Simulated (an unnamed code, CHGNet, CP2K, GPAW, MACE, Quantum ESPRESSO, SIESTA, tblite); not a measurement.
# What went wrong? tblite on void in ZrH (64 atoms)

Program: tblite 0.8.0, a calculation on a cell of 32 Zr and 32 H, 14.6 Å³ an atom.

The input, run.py:

```python
import numpy as np
from ase.io import read
from tblite.ase import TBLite

atoms = read("structure.xyz")
atoms.calc = TBLite(method="GFN3-xTB", electronic_temperature=580, accuracy=1.0, max_iterations=250, mixer_damping=0.4, verbosity=1)
energy = atoms.get_potential_energy()
forces = atoms.get_forces()
print(f"energy {energy:.6f} eV")
print("forces (eV/A)")
for i, (a, f) in enumerate(zip(atoms, forces)):
    print(f"{i:4d} {a.symbol:2s} {f[0]:10.5f} {f[1]:10.5f} {f[2]:10.5f}")
print("charges (e)")
print(np.array2string(atoms.get_charges(), precision=4, suppress_small=True, max_line_width=110, threshold=100000))
```

The input, structure.xyz:

```xyz
64
Lattice="9.72840 0.00000 0.00000 0.00000 9.72840 0.00000 0.00000 0.00000 9.89600" Properties=species:S:1:pos:R:3 pbc="T T T"
Zr 0.01051 1.54292 0.00732
Zr 1.65587 0.04961 2.47172
H 9.72023 9.71955 3.73713
H 9.72509 0.00739 1.25293
Zr 9.71371 1.62367 4.96453
Zr 1.57513 0.02685 7.43506
H 9.71838 0.00749 8.64524
H 0.01644 9.68462 6.24537
Zr 0.05283 4.88405 9.88789
Zr 1.57016 3.29326 2.50972
[... 50 atom lines left out ...]
H 6.46112 6.49954 1.21454
Zr 6.50519 8.07399 5.04815
Zr 8.04033 6.56365 7.46821
H 6.53009 6.51034 8.67464
```

Command:

```
$ OMP_NUM_THREADS=1 python run.py > output.txt
```

The program printed:

```text
tblite.exceptions.TBLiteValueError: Method 'GFN3-xTB' is not available for this calculator
```

The job ended after 0.59 s (1 thread of Arm Neoverse V1, shared host; peak memory 0.11 GiB).

Banners, paths, timers and routine set-up lines are dropped from the logs unmarked, and long logs keep their key lines alone; longer cuts are marked.

**Question.** Which part of the input is at fault, and how is it mended?

An unknown method: method GFN3-xTB. Mend: name a method that the program has, such as GFN1-xTB or GFN2-xTB.

The program stopped at the start.

[Also dropped from logs without a mark: logging warnings of Python, and SIESTA's first energy breakdown and zero terms.]

[Logs are printed without paths, hosts, clocks, repeated set-up lines and the standing remarks that a program may print on its own settings, such as how far it seeks lower states.]

[Hosts, paths, dates, database ids (printed as entryN), source tags and the programs' standing remarks are cut or masked in the printed files.]

[This study's Quantum ESPRESSO runs used version 7.5.]
